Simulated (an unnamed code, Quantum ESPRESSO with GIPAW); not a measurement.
# 31P: structure against shift in 12 solids

All values are calculated: GIPAW with PBEsol, plane-wave PAW files from pslibrary 1.0.0 recipes, without spin-orbit coupling and without the macroscopic shape term, which differs by a few ppm between crystals (Quantum ESPRESSO with GIPAW, a patched development version). 

Some cells are computed entries of the Materials Project and may be hypothetical forms.

One P site from each crystal (a cation's neighbours lie within 1.2 to 1.3 times its shortest bond, with room for larger anions, an anion's are the cations that count it, and covalent partners count by their radii):

```csv
crystal,space group,surroundings,neighbours,mean bond (Å),σ_iso (ppm),span (ppm)
LiPF6,R-3,PF6,6,1.620,390.0,0.0
KPF6,R-3,PF6,6,1.624,384.6,0.2
KPF6,R-3m,PF6,6,1.623,383.5,1.3
AlPO4,P3_221,"PO4, Q4(4Al)",4,1.536,298.6,8.3
GaPO4,P3_121,"PO4, Q4(4Ga)",4,1.542,284.2,18.3
GaPO4,I-4,"PO4, Q4(4Ga)",4,1.546,280.3,10.5
CaP2H6O9,P-1,"PO4, Q0",4,1.553,270.6,106.1
Na2PHO4,P2_1/c,"PO4, Q0",4,1.560,262.2,129.2
P2O3,P2_1/m,PO3,3,1.658,178.6,359.9
Na3PS4,I-43m,PS4,4,2.065,153.7,0.0
```

Ranges by kind of site: F6: 383.5 to 390.0 ppm (3 sites); Q4: 280.3 to 298.6 ppm (3 sites); Q0: 262.2 to 270.6 ppm (2 sites).

**Question.** Estimate the values for two more sites:

```csv
crystal,space group,surroundings,neighbours,mean bond (Å)
BPO4,P3_121,"PO4, Q4(4B)",4,1.535
NH4H2PO4,I-42d,"PO4, Q0",4,1.554
```

Calculated:

```csv
crystal,space group,surroundings,neighbours,mean bond (Å),σ_iso (ppm),span (ppm)
BPO4,P3_121,"PO4, Q4(4B)",4,1.535,316.3,25.2
NH4H2PO4,I-42d,"PO4, Q0",4,1.554,269.8,49.5
```

BPO4 (P3_121) lies 18 ppm outside the range of the 3 listed sites of the same kind. NH4H2PO4 (I-42d) lies inside the range of the 2 listed sites of the same kind.

Measured cost of this study's runs, whether or not they are used above (PBEsol), on shared hosts:

| program | run | formula | atoms | k-mesh | cutoff | hardware | runs | wall time |
| --- | --- | --- | --- | --- | --- | --- | --- | --- |
| unnamed code | SCF and fields at the nuclei | Na3PS4; KPF6; GaPO4 | 6 to 8 | 4×4×4 to 6×6×6 | 420 eV | 4 threads of Intel Xeon Platinum 8488C (Sapphire Rapids) | 3 | 0.81 to 2 s each |
| unnamed code | SCF and fields at the nuclei | AlPO4; BPO4 | 18 | 4×4×2 to 5×5×2 | 420 eV | 8 threads of Arm Neoverse V2 | 2 | 1.2 to 1.9 s each |
| unnamed code | SCF and fields at the nuclei | PH6NO4 | 24 | 4×4×4 | 420 eV | 8 threads of Arm Neoverse V1 | 1 | 2.4 s |
| unnamed code | SCF and fields at the nuclei | LiPF6 | 8 | 4×4×4 | 420 eV | 4 threads of AMD EPYC 9R45 (Zen 5) | 1 | 0.4 s |
| unnamed code | SCF and fields at the nuclei | KPF6 | 8 | 4×4×4 | 420 eV | 4 threads of Arm Neoverse V2 | 1 | 1 s |

Each time is that of one step. Some steps read the files of earlier runs, which need not all be listed here.

[Logs are printed without paths, hosts, clocks, repeated set-up lines and the standing remarks that a program may print on its own settings, such as how far it seeks lower states.]

[Hosts, paths, dates, database ids (printed as entryN), source tags and the programs' standing remarks are cut or masked in the printed files.]

[This study's Quantum ESPRESSO runs used a patched development version (8.0dev).]
